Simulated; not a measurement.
# Quasiparticle gap of BaNaYWO6 (F-43m)

Wanted: the fundamental gap of BaNaYWO6 (F-43m) with a many-body correction, and what it costs.

Program: an electronic-structure code. Level of theory: PBE, then G0W0 on it, plane waves, PAW. Results are calculated unless marked as measured.

## 1. Starting point

Symmetry: F-43m, No. 216, cubic system. Conventional cell: a = 8.414 Å, b = 8.414 Å, c = 8.414 Å, α = 90.00°, β = 90.00°, γ = 90.00°. Nearest to Na lie 12 O at 2.98 Å. Nearest to Ba lie 12 O at 2.98 Å. Nearest to Y lie 6 O at 2.25 Å. Nearest to W lie 6 O at 1.96 Å. Nearest to O lie 1 W at 1.96 Å and 1 Y at 2.25 Å and 2 Ba at 2.98 Å and 2 Na at 2.98 Å. Farther neighbours and most contacts between anions are not listed.

Coordinates:

```cif
data_structure
_symmetry_space_group_name_H-M 'P 1'
_symmetry_Int_Tables_number 1
_cell_length_a 5.9493
_cell_length_b 5.9493
_cell_length_c 5.9493
_cell_angle_alpha 60.000
_cell_angle_beta 60.000
_cell_angle_gamma 60.000
_cell_volume 148.90
loop_
_atom_site_label
_atom_site_type_symbol
_atom_site_fract_x
_atom_site_fract_y
_atom_site_fract_z
_atom_site_occupancy
Na1 Na 0.25000 0.25000 0.25000 1
Ba2 Ba 0.75000 0.75000 0.75000 1
Y3 Y 0.50000 0.50000 0.50000 1
W4 W 0.00000 0.00000 0.00000 1
O5 O 0.76755 0.23245 0.23245 1
O6 O 0.23245 0.76755 0.76755 1
O7 O 0.76755 0.76755 0.23245 1
O8 O 0.23245 0.23245 0.76755 1
O9 O 0.23245 0.76755 0.23245 1
O10 O 0.76755 0.23245 0.76755 1
```

The cell and positions are those that the Materials Project relaxed with its own functionals (PBE, PBE+U or r2SCAN), kept fixed. At the settings of the band run the largest force is still 0.44 eV/Å. Spin-orbit coupling is left out unless a step names it.

## 2. Bands along the symmetry lines

Levels along a band path, at the cheap level, show where the edges lie and whether the meshes to come will hold them.

This step: DFT, PBE, plane waves, PAW; PAW set soft_1.

input.yaml

```yaml
crystal:
  lattice:
    - [0.0, 4.20678254, 4.20678254]
    - [4.20678254, 0.0, 4.20678254]
    - [4.20678254, 4.20678254, 0.0]
  atoms:
    - { symbol: Na, position: [0.25, 0.25, 0.25] }
    - { symbol: Ba, position: [0.75, 0.75, 0.75] }
    - { symbol: "Y", position: [0.5, 0.5, 0.5] }
    - { symbol: W, position: [0.0, 0.0, 0.0] }
    - { symbol: O, position: [0.7675462, 0.2324538, 0.2324538] }
    - { symbol: O, position: [0.2324538, 0.7675462, 0.7675462] }
    - { symbol: O, position: [0.7675462, 0.7675462, 0.2324538] }
    - { symbol: O, position: [0.2324538, 0.2324538, 0.7675462] }
    - { symbol: O, position: [0.2324538, 0.7675462, 0.2324538] }
    - { symbol: O, position: [0.7675462, 0.2324538, 0.7675462] }
kpoints:
  mp_grid: { grid: [6, 6, 6] }
  band_path:
    path:
      - [[0.0, 0.0, 0.0], [-0.5, -0.5, 0.0], [-0.375, -0.375, 0.25]]
      - [[-0.375, 0.0, 0.375], [0.0, 0.0, 0.0], [0.0, 0.0, 0.5], [-0.5, -0.25, 0.25], [-0.5, -0.5, 0.0]]
    npoints: 10
hamiltonian:
  xc: pbe
  pseudopotentials: { kind: paw, paw: { folder: soft_1 } }
scf:
  occupations: { method: fermi_dirac, width: 0.02 }
  n_extra_bands: 7
output:
  eigenvalues: true
  forces: true
  stress: true
  write_density: true
  write_potential: true
  elf: true
  volumetric_format: npy
```

On the command line:

```console
dft run input.yaml --threads 2 --pin off --max-ram 92160MiB --backend cuda --events-out ev --progress --plain --runs-dir out --devices 1 --max-vram 13GiB
```

Numbers of over 12 decimals in the logs are rounded to 6 here.

The program printed:

```text
scf.n_extra_bands = 7 over 40 filled bands (N_el = 80.0): the run solves 47 bands
GPUs: using 1 of 1 available (devices: 1).
Engine: dft, x86_64-unknown-linux-gnu
Pseudopotentials: kind: paw
Pseudopotential: Na, paw, valence charge 9, recommended cutoff 420 eV (normal), soft_1/Na.paw
Pseudopotential: Ba, paw, valence charge 10, recommended cutoff 420 eV (normal), soft_1/Ba.paw
Pseudopotential: Y, paw, valence charge 11, recommended cutoff 420 eV (normal), soft_1/Y.paw
Pseudopotential: W, paw, valence charge 14, recommended cutoff 420 eV (normal), soft_1/W.paw
Pseudopotential: O, paw, valence charge 6, recommended cutoff 420 eV (normal), soft_1/O.paw
Functional definition: PBE
  parameter kappa = 0.804
  parameter beta = 0.066725
  exchange = pbe_x(kappa = kappa, mu = beta*pi^2/3)
  correlation = pbe_c(beta = beta)
device memory: the entry about to start is reckoned to put 2.5 GiB on a device that reports 55.0 GiB free (of which the cap on the GPU budget leaves the run 13.0 GiB)
GPU FFT provider: cuFFT
GPU libraries: cuBLAS 13.8.2, cuFFT 12.4.0, cuSOLVER 12.3.4
Crystal: 10 atoms, lattice volume = 148.895 Å³
Basis set: ecut = 420 eV, 2891 PW (Γ), exchange–correlation on 80×80×80 points (8 copies of the dense FFT grid, shifted against one another)
Bands: 47, of which v1, the nominal top of the filled ones, is band 40 counted from 1 (39 counted from 0)
Symmetry: 24 space group operations
Space group: F-43m (ITA 216), of the structure as read, at distance tolerance 5.3e-5 Å
k-points: 16 of 216 (time reversal used)
Non-local potential: Na, projectors of the file, l = 0: 3, l = 1: 2, l = 2: 1
Non-local potential: Ba, projectors of the file, l = 0: 3, l = 1: 2, l = 2: 2, l = 3: 2
Non-local potential: Y, projectors of the file, l = 0: 3, l = 1: 2, l = 2: 2, l = 3: 1
Non-local potential: W, projectors of the file, l = 0: 3, l = 1: 2, l = 2: 2, l = 3: 1
Non-local potential: O, projectors of the file, l = 0: 2, l = 1: 2, l = 2: 1
PAW form: soft (Blöchl's): semilocal exchange-correlation on the pseudo side does not see the compensation charge
PAW one-centre angular grid: Na, 110 points (default); XC on 64 Gauss nodes
PAW one-centre angular grid: Ba, 194 points (default); XC on 64 Gauss nodes
PAW one-centre angular grid: Y, 590 points (default); XC on 64 Gauss nodes
PAW one-centre angular grid: W, 590 points (default); XC on 64 Gauss nodes
PAW one-centre angular grid: O, 110 points (default); XC on 64 Gauss nodes
Initial density: superposition of atomic densities (chi_scale 0.1, normalization cell, long waves kept (reshape's long-wave potential 0.01 eV rms))
Initial wavefunctions: pseudopotential atomic-orbital guess
GPU buffer pool allocated for 64000 grid points (all kernels)
GPU transforms: local potential and band sums: pruned to the plane-wave sphere, on 40×40×40
Functional: x = pbe(κ = 0.804, μ = 0.219515), c = pbe(β = 0.066725)
SCF iter   1: F=—  HF=-25094.255084 eV  |F-HF|=—  |Δ(HF+E_count)|=         —  Δρ=8.36e-2  dr2=2.66e1  ethr=3.10e-3  ⟨swp⟩=9.8  Hψ=3331  notcnv=0
preconditioner: auto → Resta (q_TF=auto, 2.460 Å⁻¹)  ε∞=4.3  [insulator: Δε(μ)=3.038 eV  Ē_g=12.960 eV  σ=0.020 eV  W_gap=1.00  n_scr=26 (ndim 8)  ℏωp=23.6 eV  f_vac=0.000  D(μ)=0.00/eV (n_scr^D=0)  ε∞_Penn≈4.3]
SCF iter   2: F=—  HF=-25087.869139 eV  |F-HF|=—  |Δ(HF+E_count)|=    6.39e0  Δρ=3.23e-2  dr2=1.96e0  ethr=3.10e-3  ⟨swp⟩=4.1  Hψ=1914  notcnv=0  defer=34
SCF iter   3: F=—  HF=-25087.519048 eV  |F-HF|=—  |Δ(HF+E_count)|=   3.50e-1  Δρ=1.28e-2  dr2=2.84e-1  ethr=2.45e-3  ⟨swp⟩=3.9  Hψ=1328  notcnv=0  defer=35
SCF iter   4: F=—  HF=-25087.500232 eV  |F-HF|=—  |Δ(HF+E_count)|=   1.88e-2  Δρ=5.20e-3  dr2=5.34e-2  ethr=3.55e-4  ⟨swp⟩=3.6  Hψ=1279  notcnv=0  defer=35
SCF iter   5: F=—  HF=-25087.508277 eV  |F-HF|=—  |Δ(HF+E_count)|=   8.04e-3  Δρ=1.25e-3  dr2=3.85e-3  ethr=6.67e-5  ⟨swp⟩=4.2  Hψ=1411  notcnv=0  defer=35
SCF iter   6: F=—  HF=-25087.509387 eV  |F-HF|=—  |Δ(HF+E_count)|=   1.11e-3  Δρ=6.62e-4  dr2=1.30e-3  ethr=4.81e-6  ⟨swp⟩=2.4  Hψ=1329  notcnv=0  defer=35
SCF iter   7: F=—  HF=-25087.509064 eV  |F-HF|=—  |Δ(HF+E_count)|=   3.23e-4  Δρ=1.51e-4  dr2=7.81e-5  ethr=1.63e-6  ⟨swp⟩=2.0  Hψ=1134  notcnv=0  defer=35
SCF iter   8: F=—  HF=-25087.508985 eV  |F-HF|=—  |Δ(HF+E_count)|=   7.92e-5  Δρ=1.05e-4  dr2=2.97e-5  ethr=9.76e-8  ⟨swp⟩=2.1  Hψ=1355  notcnv=0  defer=35
SCF iter   9: F=—  HF=-25087.508979 eV  |F-HF|=—  |Δ(HF+E_count)|=   5.75e-6  Δρ=1.82e-5  dr2=5.31e-7  ethr=3.71e-8  ⟨swp⟩=2.9  Hψ=1331  notcnv=0  defer=35
SCF iter  10: F=-25087.508979 eV  HF=-25087.508979 eV  |F-HF|=1.51e-8  |Δ(HF+E_count)|=   1.12e-8  Δρ=3.39e-6  dr2=2.11e-8  ethr=1.25e-10  ⟨swp⟩=18.9  Hψ=7152  notcnv=0
SCF 1 converged in 10 iterations: F = -25087.508979 eV  dr2 = 2.11e-8
  greatest PAW one-centre occupation: 1.000 electrons in one spin orbital (limit 2), on the W atom at site 3 (counted from 0), in its partial waves of l = 0
device memory: the entry about to start is reckoned to put 2.0 GiB on a device that reports 50.5 GiB free (of which the cap on the GPU budget leaves the run 13.0 GiB)
NSCF: frozen V_eff on 62 k-points
SCF converged after 10 iterations
Free energy (F): -25087.508979 eV
Harris-Foulkes:  -25087.508979 eV  (|F-HF|=1.51e-8)
Internal energy: -25087.508979 eV  (E = F + TS)
E sigma→0 (E₀):  -25087.508979 eV
Fermi energy:    8.823899 eV
--- Per-component energies (eV) ---
  E_band       = -595.479980
  E_kinetic    = 2012.595323
  E_local      = -5545.433156  (includes V_loc(G=0)·N_el)
  E_nonlocal   = 684.288573
  E_hartree    = 2005.812999
  E_xc         = -1112.354817
  E_vxc        = -1161.956827  (∫ρ·V_xc dr)
  E_paw        = -17855.140544  (= ΣΔE_a)
  E_vpaw       = -596.611009  (= ΣTr[D̂ρ^β])
  E_aug_tail   = 0.004812  (compensation charges beyond the density's cutoff)
  E_ewald      = -5277.282168
  E_smearing   = -0.000000  (= −TS)
  E_closure    = 0.000000  (closes the sum)
  Σ components = -25087.508979   (vs F -25087.508979, Δ=0.00e0)
--- Forces (eV/Å), atoms counted from 1 ---
  atom   1  Na    -0.00000000     0.00000000     0.00000000
  atom   2  Ba     0.00000000     0.00000000    -0.00000000
  atom   3  Y     -0.00000000     0.00000000     0.00000000
  atom   4  W      0.00000000     0.00000000     0.00000000
  atom   5  O     -0.44435068    -0.00000000    -0.00000000
  atom   6  O      0.44435068     0.00000000     0.00000000
  atom   7  O     -0.00000000     0.00000000     0.44435068
  atom   8  O      0.00000000    -0.00000000    -0.44435068
  atom   9  O      0.00000000    -0.44435068    -0.00000000
  atom  10  O     -0.00000000     0.44435068     0.00000000
  max |Σ_I F_I| component: 1.67e-16 eV/Å
--- Stress (GPa, compression-positive) ---
       -3.417999      -0.000000      -0.000000
        0.000000      -3.417999       0.000000
       -0.000000       0.000000      -3.417999
  P = ⅓ Tr σ = -3.4180 GPa (-34.180 kbar)
--- Band table (eV; the first three rows and the last of 16) ---
  k-point 0: bands = [... 36 lower, 7.0576, 7.6034, 7.6034, 7.6034, 10.1240, 10.1240, 10.1240, 12.0754, ... 3 higher]
  k-point 1: bands = [... 36 lower, 6.9039, 7.4955, 7.4955, 7.5462, 10.2945, 10.3605, 10.3605, 12.4305, ... 3 higher]
  k-point 2: bands = [... 36 lower, 6.7486, 7.2769, 7.2769, 7.4090, 10.6471, 10.7997, 10.7997, 13.2190, ... 3 higher]
  k-point 15: bands = [... 36 lower, 6.5695, 6.7034, 6.8910, 7.4305, 10.4630, 11.1638, 11.4319, 13.9171, ... 3 higher]
```

Run time: 11 s. Hardware: 1 × NVIDIA H100 80GB HBM3 (shared by 6 runs) with 2 threads of AMD EPYC 7R13 (Zen 3), shared host; peak memory 1 GiB.

This step gave:

```
pressure             : -3.418 GPa
filled bands         : 40
gap                  : 2.428 eV
valence top at       : Γ
conduction bottom at : X
least direct gap     : 2.451 eV
```

The gap is indirect, with the least direct gap 0.02 eV higher.

The electronic bands at the labelled points (eV, zero at the top of the highest nominally filled band):

```csv
point,band 37,band 38,band 39,band 40,band 41,band 42,band 43,band 44
Γ,-0.55,0.00,0.00,0.00,2.52,2.52,2.52,4.47
halfway,-0.69,-0.38,-0.38,-0.01,2.46,3.31,3.31,5.39
X,-1.19,-0.68,-0.68,-0.02,2.43,3.83,3.83,6.39
halfway,-1.10,-0.83,-0.74,-0.06,2.56,3.78,3.80,6.34
U,-0.96,-0.94,-0.77,-0.17,2.88,3.65,3.72,6.22
jump to K,-0.96,-0.94,-0.77,-0.17,2.88,3.65,3.72,6.22
halfway,-0.78,-0.36,-0.29,-0.17,2.94,3.08,3.25,5.47
Γ,-0.55,0.00,0.00,0.00,2.52,2.52,2.52,4.47
halfway,-0.83,-0.22,-0.22,-0.12,2.86,2.98,2.98,5.20
L,-0.77,-0.44,-0.44,-0.29,3.23,3.42,3.42,5.96
halfway,-0.93,-0.71,-0.49,-0.30,3.23,3.34,3.62,6.07
W,-1.02,-1.01,-0.53,-0.29,3.18,3.29,3.83,6.30
halfway,-0.93,-0.93,-0.77,-0.11,2.69,3.68,3.83,6.33
X,-1.19,-0.68,-0.68,-0.02,2.43,3.83,3.83,6.39
```

ELF in the ac plane of the conventional cell at fractional y = 0.000, with atoms of Y and W and O within 0.2 Å of it. It is the smooth field of the valence electrons, not physical close to the nuclei.

Ten even steps from '_' (0.01) to '@' (0.83), each cell a mean:
```
++##==++%%##%%@@====@@%%%%@@##::##@@##%%%%--##**
##++::==%%@@@@%%--::##@@@@@@==..**@@@@@@**::==##
==--::::==####++..__::==++--..__--**##**--..::--
%%##++....::::..__..--====--::____::::..__--**%%
##@@%%--________..++%%@@@@@@##--________..**@@%%
++@@%%==________::##@@%%##@@%%==________::##@@##
%%@@%%==________::##@@##++@@%%==________::**@@@@
####==..________..==%%%%%%@@##::__________--**##
--::..__..====--..::==++**++--..::====--____..::
%%**::..==%%%%%%++::::==++--..--##%%%%##::..==##
@@@@**::##@@@@@@##--++######--++@@@@@@@@----@@@@
**@@%%--##%%++##%%==##++::##++**%%++##@@==++@@%%
%%@@##::##@@##%%%%--##**++##==++%%##%%@@====@@%%
@@@@==..**@@@@@@**::==####++::==%%@@@@%%--::##@@
++--..__--**##**--..::--==--::::==####++..__::==
==--::____::::..__--**%%%%##++....::::..__..--==
@@@@##--________..**@@%%##@@%%--________..++%%@@
##@@%%==________::##@@##++@@%%==________::##@@%%
++@@%%==________::**@@@@%%@@%%==________::##@@##
%%@@##::__________--**######==..________..==%%%%
**++--..::====--____..::--::..__..====--..::==++
++--..--##%%%%##::..==##%%**::..==%%%%%%++::::==
####--++@@@@@@@@----@@@@@@@@**::##@@@@@@##--++##
::##++**%%++##@@==++@@%%**@@%%--##%%++##%%==##++
```
Columns run along a (8.4 Å), rows up along c (8.4 Å), edges of the conventional cell, whose origin can differ from the input's. Atoms in or near the plane, at fractional coordinates: Y at (0.50, 0.00), Y at (0.00, 0.50), W at (0.00, 0.00), W at (0.50, 0.50), O at (0.23, 0.00), O at (0.73, 0.50), O at (0.77, 0.00), O at (0.27, 0.50), O at (0.00, 0.23), O at (0.50, 0.73), O at (0.50, 0.27), O at (0.00, 0.77).

Valence density in the ac plane of the conventional cell at fractional y = 0.000, with atoms of Y and W and O within 0.2 Å of it. It is the smooth field of the valence electrons, not physical close to the nuclei.

Values in e/Å³, 13 rows by 16 columns, each cell a mean:
```
4.5 1.7 1.0 3.5 2.8 0.6 0.8 2.7 2.9 1.3 0.4 1.8 4.0 1.6 1.0 3.9
1.2 0.4 0.2 0.3 0.3 0.1 0.2 0.6 0.7 0.3 0.1 0.2 0.3 0.2 0.3 1.0
5.1 1.1 0.1 0.0 0.0 0.1 0.3 1.9 2.5 0.6 0.1 0.0 0.0 0.1 0.5 3.7
3.8 0.9 0.1 0.0 0.0 0.1 0.6 4.3 5.9 1.2 0.1 0.0 0.0 0.1 0.4 2.8
0.6 0.2 0.1 0.1 0.2 0.1 0.3 1.2 1.5 0.5 0.2 0.2 0.1 0.1 0.2 0.5
2.4 1.0 0.3 1.2 2.5 1.1 0.7 2.9 3.5 1.2 0.7 2.2 1.8 0.4 0.6 2.1
3.2 1.9 0.5 3.0 6.6 2.6 1.5 5.1 5.5 2.5 1.5 5.8 4.7 0.8 1.1 3.2
1.7 0.6 0.2 0.7 1.3 0.6 0.5 1.9 2.3 0.7 0.5 1.1 0.9 0.3 0.4 1.4
0.8 0.3 0.1 0.1 0.1 0.1 0.4 1.8 2.4 0.7 0.1 0.1 0.1 0.1 0.2 0.6
5.2 1.1 0.1 0.0 0.0 0.1 0.6 4.4 6.0 1.2 0.1 0.0 0.0 0.1 0.5 3.8
3.7 0.9 0.1 0.1 0.1 0.1 0.2 1.1 1.4 0.4 0.1 0.0 0.1 0.1 0.4 2.7
1.5 0.5 0.3 0.6 0.5 0.2 0.2 0.9 1.1 0.4 0.1 0.4 0.7 0.4 0.4 1.2
5.2 2.2 1.4 5.0 4.0 0.7 1.0 3.0 3.2 1.7 0.5 2.6 5.6 2.2 1.3 4.7
```
Columns run along a (8.4 Å), rows up along c (8.4 Å), edges of the conventional cell, whose origin can differ from the input's. Atoms in or near the plane, at fractional coordinates: Y at (0.50, 0.00), Y at (0.00, 0.50), W at (0.00, 0.00), W at (0.50, 0.50), O at (0.23, 0.00), O at (0.73, 0.50), O at (0.77, 0.00), O at (0.27, 0.50), O at (0.00, 0.23), O at (0.50, 0.73), O at (0.50, 0.27), O at (0.00, 0.77).

[end of part 1 of 2]

[Paths, hosts, dates, memory and timing lines, banners, echoed tables and standing remarks are left out of the program output.]

[Logs are printed without paths, hosts, clocks, repeated set-up lines and the standing remarks that a program may print on its own settings, such as how far it seeks lower states.]

[Runs of the session that timed out or met a known fault of the program may be left out.]

[Cells called generated may have been cut or substituted from an entry of the Crystallography Open Database or the Materials Project.]

[Hosts, paths, dates, database ids (printed as entryN), source tags and the programs' standing remarks are cut or masked in the printed files.]
